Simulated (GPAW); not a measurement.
# CsGeCl3 (R3m): changed settings of a GW run in GPAW

A base run on CsGeCl3 (R3m), then changed inputs.

Program: GPAW 26.7.0. Level of theory: LDA and many-body steps on it, plane waves. Results are calculated unless marked as measured.

### 1. The starting structure

The structure is trigonal, space group R3m (No. 160). The conventional cell has a = 7.694 Å, b = 7.694 Å, c = 9.535 Å, α = 90.00°, β = 90.00°, γ = 120.00°. Cs has 12 Cl at 3.86 to 3.90 Å nearest. Nearest to Ge lie 3 Cl at 2.37 Å. Nearest to Cl lie 2 Ge at 2.37 to 3.10 Å and 4 Cs at 3.86 to 3.90 Å. Farther neighbours and most contacts between anions are not listed.

Structure file:

```cif
data_structure
_symmetry_space_group_name_H-M 'P 1'
_symmetry_Int_Tables_number 1
_cell_length_a 5.4619
_cell_length_b 5.4619
_cell_length_c 5.4619
_cell_angle_alpha 89.546
_cell_angle_beta 89.546
_cell_angle_gamma 89.546
_cell_volume 162.93
loop_
_atom_site_label
_atom_site_type_symbol
_atom_site_fract_x
_atom_site_fract_y
_atom_site_fract_z
_atom_site_occupancy
Cs1 Cs 0.99840 0.99840 0.99840 1
Ge2 Ge 0.51553 0.51553 0.51553 1
Cl3 Cl 0.49671 0.49671 0.94864 1
Cl4 Cl 0.49671 0.94864 0.49671 1
Cl5 Cl 0.94864 0.49671 0.49671 1
```

The cell and positions are those that the Materials Project relaxed with its own functionals (PBE, PBE+U or r2SCAN), kept fixed. Spin-orbit coupling is left out unless a step names it.

### 2. Base

This step: GPAW 26.7.0; G0W0 on LDA, plane waves, PAW.

Now the one-shot GW correction: screening in the RPA, then the self-energy of the levels asked for.

File run.py:

```python
import json
import numpy as np
from gpaw.mpi import world
from gpaw.response.g0w0 import G0W0

gw = G0W0('full.gpw',
    filename='gw',
    kpts=[0, 12],
    bands=(15, 19),
    ecut=65,
    nbands=193,
    integrate_gamma='WS',
    mpa={'npoles': 4, 'wrange': [0, 40], 'varpi': 20.0, 'eta0': 0.01, 'eta_rest': 1.0, 'alpha': 1})
gw.calculate()
res = {mode: {k: v for k, v in r.items() if k != 'sigma_eskwn'}
       for mode, r in gw.all_results.items()}

if world.rank == 0:
    with open('result.json', 'w') as f:
        json.dump(res, f, default=lambda x: x.tolist())
```

Command:

```
> mpirun -n 4 gpaw python run.py
```

Numbers of over 12 decimals in the logs are rounded to 6 here.

What it wrote:

```text
Using integrator: PointIntegrator
FrequencyGridDescriptor(from 0.000+0.010j to 40.000+20.000j eV, 8 points)
Nonperiodic BCs:  [False False False]
Using integrator: PointIntegrator
FrequencyGridDescriptor(from 0.000+0.010j to 40.000+20.000j eV, 8 points)
Nonperiodic BCs:  [False False False]
  ___  _ _ _
 |   || | | |
 | | || | | |
 |__ ||_____|
 |___|

BZ k-points: Symmetries present (total): 6

  [... matrices ...]
64 k-points: 4 x 4 x 4 Monkhorst-Pack grid + [1/8,1/8,1/8]
13 k-points in the irreducible part of the Brillouin zone
       k-points in crystal coordinates                weights
   0:     0.00000000    0.00000000    0.00000000          1/64
   1:     0.25000000    0.00000000   -0.25000000          6/64
   2:     0.25000000    0.00000000    0.00000000          6/64
   3:     0.25000000    0.25000000   -0.25000000          6/64
   4:     0.25000000    0.25000000    0.00000000          6/64
   5:     0.25000000    0.25000000    0.25000000          2/64
   6:     0.50000000    0.00000000    0.00000000          3/64
   7:     0.50000000    0.25000000   -0.25000000          6/64
   8:     0.50000000    0.25000000    0.00000000         12/64
   9:     0.50000000    0.25000000    0.25000000          6/64
          ...
  12:     0.50000000    0.50000000    0.50000000          1/64

Distributing spins, k-points and bands (1 x 2 x 4) over 4 processes
Number of blocks: 1

Quasi particle states:
k-points (IBZ indices): [0, 12]
Band range: (15, 19)
  [... matrices ...]
Computational parameters:
Plane wave cut-off: 65 eV
Number of bands: 193
Coulomb cutoff: None
Broadening: 0.1 eV

fxc modes: GW
Kernel: RPA
Using multipole approximation:
  Number of poles: 4
  Energy range: Re(E[-1]) = 1.470 Hartree
  Imaginary range: Im(E[-1]) = 0.735 Hartree
  Imaginary shift: Im(E[1]) = 0.037 Hartree
  Imaginary Origin shift: Im(E[0])= 0.000 Hartree
Summing all q:

Calculating screened Coulomb potential
No Coulomb truncation
FrequencyGridDescriptor(from 0.000+0.010j to 40.000+20.000j eV, 8 points)
Removing empty qpoint cache files...

Calculating chi0 body with:
    Ground state adapter containing:
    Number of spins: 1
    Number of kpoints: 64
    Number of irreducible kpoints: 13
    Number of completely occupied states: 17
    Number of partially occupied states: 17
    Occupied states memory: 5.105759 M / cpu

    Linear response parametrization:
    q_c: [0.0, 0.0, 0.0]
    Number of frequency points: 8
    Planewave cutoff: 65.0
    Number of bands: 193
    Number of planewaves: 179
    Broadening (eta): 1e-06
    comm.size: 4
    kncomm.size: 4
    blockcomm.size: 1

    Memory estimate of potentially large arrays:
        chi0_wGG: 3.911255 M / cpu
Integrating chi0 body.

Symmetries of q_c:
    Direct symmetries (Uq -> q): 6
    Indirect symmetries (TUq -> q): 6
In total 12 allowed symmetries.

  [... matrices ...]
13 groups of equivalent kpoints. 79.6875% reduction.

Integral kind: response function
Integrating chi0 head and wings.

Symmetries of q_c:
    Direct symmetries (Uq -> q): 6
    Indirect symmetries (TUq -> q): 6
In total 12 allowed symmetries.

  [... matrices ...]
13 groups of equivalent kpoints. 79.6875% reduction.

Integral kind: response function wings

Calculating chi0 body with:
    Ground state adapter containing:
    Number of spins: 1
    Number of kpoints: 64
    Number of irreducible kpoints: 13
    Number of completely occupied states: 17
    Number of partially occupied states: 17
    Occupied states memory: 5.105759 M / cpu

[... the further q-points ...]

Results:
f:      Occupation numbers
eps:     KS-eigenvalues [eV]
vxc:     KS vxc [eV]
exx:     Exact exchange [eV]
sigma:   Self-energies [eV]
dsigma:  Self-energy derivatives
Z:       Renormalization factors
qp:      QP-energies [eV]

k-point 0 (0): (0.000, 0.000, 0.000)                GW
band       f     eps     vxc     exx   sigma  dsigma       Z      qp
                                                                   GW
  15   1.000   0.082 -16.620 -20.746   2.948  -0.330   0.752  -0.803
  16   1.000   0.276 -16.384 -20.130   2.728  -0.333   0.750  -0.488
  17   0.000   5.796  -8.582  -4.215  -3.179  -0.199   0.834   6.786
  18   0.000   6.668  -7.933  -3.595  -3.095  -0.197   0.836   7.706

k-point 1 (12): (0.500, 0.500, 0.500)                GW
band       f     eps     vxc     exx   sigma  dsigma       Z      qp
                                                                   GW
  15   1.000   0.420 -16.842 -21.028   2.991  -0.329   0.752  -0.479
  16   1.000   2.598 -16.909 -18.291   1.171  -0.286   0.778   2.433
  17   0.000   4.546 -13.256  -8.789  -2.895  -0.250   0.800   5.804
  18   0.000   4.547 -12.302  -7.923  -2.950  -0.254   0.797   5.687
```

Run time: 2.2 min. Hardware: 4 MPI ranks of AMD EPYC 9R45, shared host; peak memory 1.8 GiB.

This step gave:

| Property | Result |
| --- | --- |
| G0W0 gap on the points computed | 3.253 eV |
| least direct G0W0 gap on the computed points | 3.253 eV |
| Z at the valence top | 0.7777 |
| Z at the conduction bottom | 0.7973 |
| starting gap on the mesh | 1.948 eV |
| k of the valence top | 0.5, 0.5, 0.5 |
| k of the conduction bottom | 0.5, 0.5, 0.5 |

The gap on the mesh goes from 1.95 eV to 3.25 eV, a correction of +1.31 eV.

### 3. Number of poles

run.py, as its differences from that of step 2:

```diff
@@ -12,3 +12,3 @@
     integrate_gamma='WS',
-    mpa={'npoles': 4, 'wrange': [0, 40], 'varpi': 20.0, 'eta0': 0.01, 'eta_rest': 1.0, 'alpha': 1})
+    mpa={'npoles': 6, 'wrange': [0, 30], 'varpi': 20.0, 'eta0': 0.01, 'eta_rest': 1.0, 'alpha': 1})
 gw.calculate()
```

Command:

```
> mpirun -n 4 gpaw python run.py
```

What it wrote:

```text
Using integrator: PointIntegrator
FrequencyGridDescriptor(from 0.000+0.010j to 30.000+20.000j eV, 12 points)
Nonperiodic BCs:  [False False False]
Using integrator: PointIntegrator
FrequencyGridDescriptor(from 0.000+0.010j to 30.000+20.000j eV, 12 points)
Nonperiodic BCs:  [False False False]
  ___  _ _ _
 |   || | | |
 | | || | | |
 |__ ||_____|
 |___|

BZ k-points: Symmetries present (total): 6

  [... matrices ...]
64 k-points: 4 x 4 x 4 Monkhorst-Pack grid + [1/8,1/8,1/8]
13 k-points in the irreducible part of the Brillouin zone
       k-points in crystal coordinates                weights
   0:     0.00000000    0.00000000    0.00000000          1/64
   1:     0.25000000    0.00000000   -0.25000000          6/64
   2:     0.25000000    0.00000000    0.00000000          6/64
[...]
9:     0.50000000    0.25000000    0.25000000          6/64
          ...
  12:     0.50000000    0.50000000    0.50000000          1/64

Distributing spins, k-points and bands (1 x 2 x 4) over 4 processes
Number of blocks: 1

Quasi particle states:
k-points (IBZ indices): [0, 12]
Band range: (15, 19)
  [... matrices ...]
Computational parameters:
Plane wave cut-off: 65 eV
Number of bands: 193
Coulomb cutoff: None
Broadening: 0.1 eV

fxc modes: GW
Kernel: RPA
Using multipole approximation:
  Number of poles: 6
  Energy range: Re(E[-1]) = 1.102 Hartree
  Imaginary range: Im(E[-1]) = 0.735 Hartree
  Imaginary shift: Im(E[1]) = 0.037 Hartree
  Imaginary Origin shift: Im(E[0])= 0.000 Hartree
Summing all q:

Calculating screened Coulomb potential
No Coulomb truncation
FrequencyGridDescriptor(from 0.000+0.010j to 30.000+20.000j eV, 12 points)
Removing empty qpoint cache files...

Calculating chi0 body with:
    Ground state adapter containing:
    Number of spins: 1
[...]
q_c: [0.0, 0.0, 0.0]
    Number of frequency points: 12
    Planewave cutoff: 65.0
    Number of bands: 193
    Number of planewaves: 179
    Broadening (eta): 1e-06
    comm.size: 4
    kncomm.size: 4
    blockcomm.size: 1

    Memory estimate of potentially large arrays:
        chi0_wGG: 5.866882 M / cpu
Integrating chi0 body.

Symmetries of q_c:
    Direct symmetries (Uq -> q): 6
    Indirect symmetries (TUq -> q): 6
In total 12 allowed symmetries.

  [... matrices ...]
13 groups of equivalent kpoints. 79.6875% reduction.

Integral kind: response function
Integrating chi0 head and wings.

Symmetries of q_c:
    Direct symmetries (Uq -> q): 6
    Indirect symmetries (TUq -> q): 6
In total 12 allowed symmetries.

  [... matrices ...]
13 groups of equivalent kpoints. 79.6875% reduction.

Integral kind: response function wings

Calculating chi0 body with:
    Ground state adapter containing:
    Number of spins: 1
    Number of kpoints: 64
    Number of irreducible kpoints: 13
    Number of completely occupied states: 17
    Number of partially occupied states: 17
    Occupied states memory: 5.105759 M / cpu

[... the further q-points ...]

Results:
f:      Occupation numbers
eps:     KS-eigenvalues [eV]
vxc:     KS vxc [eV]
exx:     Exact exchange [eV]
sigma:   Self-energies [eV]
dsigma:  Self-energy derivatives
Z:       Renormalization factors
qp:      QP-energies [eV]

k-point 0 (0): (0.000, 0.000, 0.000)                GW
band       f     eps     vxc     exx   sigma  dsigma       Z      qp
                                                                   GW
  15   1.000   0.082 -16.620 -20.746   2.933  -0.342   0.745  -0.806
  16   1.000   0.276 -16.384 -20.130   2.718  -0.348   0.742  -0.486
  17   0.000   5.796  -8.582  -4.215  -3.196  -0.204   0.830   6.768
[...]
k-point 1 (12): (0.500, 0.500, 0.500)                GW
band       f     eps     vxc     exx   sigma  dsigma       Z      qp
                                                                   GW
[...]
17   0.000   4.546 -13.256  -8.789  -2.908  -0.258   0.795   5.786
  18   0.000   4.547 -12.302  -7.923  -2.963  -0.262   0.793   5.669
```

The job ended after 2.8 min (4 MPI ranks; peak memory 1.8 GiB; 11 min of CPU time).

Numbers from this step:

| Item | Value |
| --- | --- |
| G0W0 gap on the points computed | 3.240 eV |
| least direct G0W0 gap on the computed points | 3.240 eV |
| Z at the valence top | 0.7731 |
| Z at the conduction bottom | 0.7926 |
| starting gap on the mesh | 1.948 eV |
| k of the valence top | 0.5, 0.5, 0.5 |
| k of the conduction bottom | 0.5, 0.5, 0.5 |

Against G0W0 in GPAW (4×4×4 mesh, 193 bands, screening to 65 eV, multipole), the gap moves by −0.013 eV.

### 4. Side by side

Times are wall times on 4 MPI ranks of AMD EPYC 9R45, shared host, good to a factor of about two.

| run | mesh | bands | screening cutoff (eV) | DFT gap (eV) | gap on the mesh (eV) | direct (eV) | time |
| --- | --- | --- | --- | --- | --- | --- | --- |
| base | 4×4×4 | 193 | 65 | 1.948 | 3.253 | 3.253 | 2.2 min |
| number of poles | 4×4×4 | 193 | 65 | 1.948 | 3.240 | 3.240 | 2.8 min |

### 5. Results

| Item | Value |
| --- | --- |
| base | 3.253 eV |
| number of poles | 3.240 eV |
| known limits | not at the basis limit; no spin-orbit coupling |

Number of poles: −0.013 eV against base. Bands and cutoff are finite, so the gap is not at the basis limit. The miss can reach some tenths of an eV and take either sign; the mesh is an error of its own. These stock PAW sets were not made for GW; the filled d or f shell of Ge lies in the frozen core, which bears on start and correction. In the G0W0 runs levels were corrected at 2 k points alone, so a gap called «on the mesh» is the least over those, and an edge elsewhere would be missed. The many-body steps are scalar-relativistic: spin-orbit coupling is not in them.

[Paths, hosts, dates, memory and timing lines, banners, echoed tables and standing remarks are left out of the program output.]

[Logs are printed without paths, hosts, clocks, repeated set-up lines and the standing remarks that a program may print on its own settings, such as how far it seeks lower states.]

[Runs of the session that timed out or met a known fault of the program may be left out.]

[Hosts, paths, dates, database ids (printed as entryN), source tags and the programs' standing remarks are cut or masked in the printed files.]
